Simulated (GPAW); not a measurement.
KZnF3 (Pm-3m), treated twice.

```
K Zn F
1.0
     4.05000    0.00000    0.00000
     0.00000    4.05000    0.00000
     0.00000    0.00000    4.05000
K Zn F
1 1 3
Direct
  0.00000 0.00000 0.00000
  0.50000 0.50000 0.50000
  0.50000 0.50000 0.00000
  0.00000 0.50000 0.50000
  0.50000 0.00000 0.50000
```

The cell and positions come from the Crystallography Open Database and are kept as given unless a step says otherwise.

The first (GPAW, G0W0 on PBE, PAW, 4×4×4 mesh, 141 bands, screening to 96 eV, Godby-Needs plasmon pole) moved the gap on the mesh from 3.81 eV to 7.68 eV.

Q: What gap does the second give (GPAW, one-shot HSE06 on PBE, PAW, 4×4×4 mesh, static)?

6.35 eV, that is −1.33 eV from the first. A hybrid holds a fixed share of exchange, and no screening is computed.

The 4×4×4 mesh is coarse for this cell, which bears on the long-range parts of exchange and screening.

Measured cost of this study's runs, whether or not they are used above (GPAW, KZnF3, 5 atoms, cutoff 600 eV), all on 4 MPI ranks of Arm Neoverse N1, shared host:

| run | level | k-mesh | bands | screening cutoff | frequencies | wall time |
| --- | --- | --- | --- | --- | --- | --- |
| SCF | PBE | 6×6×6 | – | – | – | 19 s |
| states at fixed density | PBE | 4×4×4 | 315 | – | – | 70 s |
| G0W0 | PBE | 4×4×4 | 141 | 96 eV | plasmon pole | 100 s |
| hybrid levels | HSE06 on PBE | 4×4×4 | – | – | – | 7.3 s |

Each time is that of one step. Some steps read the files of earlier runs, which need not all be listed here.

[Paths, hosts, dates, memory and timing lines, banners, echoed tables and standing remarks are left out of the program output.]

[Logs are printed without paths, hosts, clocks, repeated set-up lines and the standing remarks that a program may print on its own settings, such as how far it seeks lower states.]

[Runs of the session that timed out or met a known fault of the program may be left out.]

[Hosts, paths, dates, database ids (printed as entryN), source tags and the programs' standing remarks are cut or masked in the printed files.]
